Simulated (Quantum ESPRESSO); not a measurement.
Records of electronic-structure calculations.

```
CaF2 (Fluorite): modes at Γ and the response to a field
1.0
    -2.66021    0.00000    2.66021
     0.00000    2.66021    2.66021
    -2.66021    2.66021    0.00000
Ca F
1 2
Direct
  0.00000 0.00000 0.00000
  0.75000 0.75000 0.75000
  0.25000 0.25000 0.25000
# method: DFT LDA, scalar-relativistic, plane waves, PseudoDojo norm-conserving pseudopotentials
# program: Quantum ESPRESSO 7.5
# settings of one run: cutoff 92 Ry, 8×8×8 k-mesh, fixed occupations, response threshold 1.00e-18, field response on, q point (0, 0, 0)
# notes: These are harmonic frequencies at zero temperature: anharmonic shifts and linewidths and thermal expansion are left out.
# space group after relaxation: Fm-3m
# volume per atom: 12.6 Å³
# gap on the k-mesh: 7.43 eV
# highest optical zone-centre mode (no LO-TO term): 339.6 cm⁻¹
# lowest optical zone-centre mode: 278.8 cm⁻¹
# highest mode moved by the LO-TO term: 488.4 cm⁻¹
# mean high-frequency dielectric constant: 2.36
# largest Born charge in size (third of the trace): 2.38 e
# mean static dielectric constant: 7.25
# imaginary optical modes at the zone centre (no q mesh in this session): none
```

Wall times in the study that this comes from, which may hold more runs than are used here (LDA, CaF2, 3 atoms), on shared hosts:

| program | run | k-mesh | cutoff | hardware | runs | wall time |
| --- | --- | --- | --- | --- | --- | --- |
| Quantum ESPRESSO's pw.x | SCF | 6×6×6 | 92 Ry | 4 MPI ranks of Arm Neoverse V1 | 1 | 5.7 s |
| Quantum ESPRESSO's pw.x | cell relaxation | 8×8×8 | 110 Ry | 4 MPI ranks of Arm Neoverse V1 | 1 | 83 s |
| Quantum ESPRESSO's pw.x | SCF | 8×8×8 | 92 Ry | 4 MPI ranks of Arm Neoverse V1 | 5 | 12 to 14 s each |
| Quantum ESPRESSO's ph.x | phonons by linear response | 8×8×8 | 92 Ry | 4 MPI ranks of Arm Neoverse V1 | 5 | 4.3 to 4.4 min each |
| Quantum ESPRESSO's dynmat.x | zone-centre modes, IR and Raman | 8×8×8 | 92 Ry | 1 thread of Arm Neoverse V1 | 2 | 0.45 s each |

Each time is that of one step. Some steps read the files of earlier runs, which need not all be listed here.

[Host names and launcher messages were left out of these logs when they were recorded.]

[Logs are printed without paths, hosts, clocks, repeated set-up lines and the standing remarks that a program may print on its own settings, such as how far it seeks lower states.]

[Hosts, paths, dates, database ids (printed as entryN), source tags and the programs' standing remarks are cut or masked in the printed files.]
